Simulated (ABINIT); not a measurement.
Two runs on Ga2O3 (R-3c).

```xyz
10
Lattice="2.4987 1.4426 4.4835 -2.4987 1.4426 4.4835 0.0000 -2.8852 4.4835" Properties=species:S:1:pos:R:3 pbc="T T T"
Ga    0.0000    0.0000   11.5082
Ga    0.0000    0.0000    8.6678
Ga    0.0000    0.0000    1.9425
Ga    0.0000    0.0000    4.7829
O     0.7575    1.5732    5.6044
O     0.9837   -1.4426    5.6044
O    -1.7412   -0.1306    5.6044
O    -0.7575   -1.5732    7.8462
O     1.7412    0.1306    7.8462
O    -0.9837    1.4426    7.8462
```

The cell and positions are those that the Materials Project relaxed with its own functionals (PBE, PBE+U or r2SCAN), kept fixed. This is not the form that Ga2O3 usually takes at ambient conditions.

The first (ABINIT, G0W0 on PBE, norm-conserving files, 2×2×2 mesh, 115 bands, screening to 50.3 eV, Godby-Needs plasmon pole) moved the gap on the mesh from 2.96 eV to 4.35 eV.

**Question.** What gap does the second give (ABINIT, G0W0 on PBE, norm-conserving files, 2×2×2 mesh, 505 bands, screening to 201.4 eV, Godby-Needs plasmon pole)?

4.30 eV, that is −0.04 eV from the first. More bands and a higher cutoff deepen the correlation part, unequally for the two edges.

A denser mesh or path gives a starting gap of 2.82 eV: the GW mesh misses a band edge, so its gaps are not the fundamental one.

The 2×2×2 mesh is coarse for this cell, which bears on the long-range parts of exchange and screening.

Measured cost of this study's runs, whether or not they are used above (ABINIT, PBE, Ga2O3, 10 atoms, cutoff 45 Ha), all on 4 MPI ranks of Arm Neoverse V1, shared host:

| run | k-mesh | bands | screening cutoff | frequencies | wall time |
| --- | --- | --- | --- | --- | --- |
| SCF | 4×4×4 | – | – | – | 2.7 min |
| states at fixed density | 2×2×2 | 555 | – | – | 9.5 min |
| screening | 2×2×2 | 115 | 1.9 Ha | plasmon pole | 58 s |
| G0W0 self-energy | 2×2×2 | 115 | 1.9 Ha | plasmon pole | 12 s |
| screening | 2×2×2 | 505 | 7.4 Ha | plasmon pole | 12 min |
| G0W0 self-energy | 2×2×2 | 505 | 7.4 Ha | plasmon pole | 3.8 min |

Each time is that of one step. Some steps read the files of earlier runs, which need not all be listed here.

[Paths, hosts, dates, memory and timing lines, banners, echoed tables and standing remarks are left out of the program output.]

[Logs are printed without paths, hosts, clocks, repeated set-up lines and the standing remarks that a program may print on its own settings, such as how far it seeks lower states.]

[Runs of the session that timed out or met a known fault of the program may be left out.]

[Hosts, paths, dates, database ids (printed as entryN), source tags and the programs' standing remarks are cut or masked in the printed files.]

[G0W0 gaps are taken among the corrected bands and points alone; a level outside them can change the order at an edge.]

[Where the unnamed code stands beside ABINIT at settings called matched, ABINIT's density can come from a denser mesh and the files from another edition; pairs whose starting gaps differed by over 0.03 eV were left out, so agreement reads better than it is.]
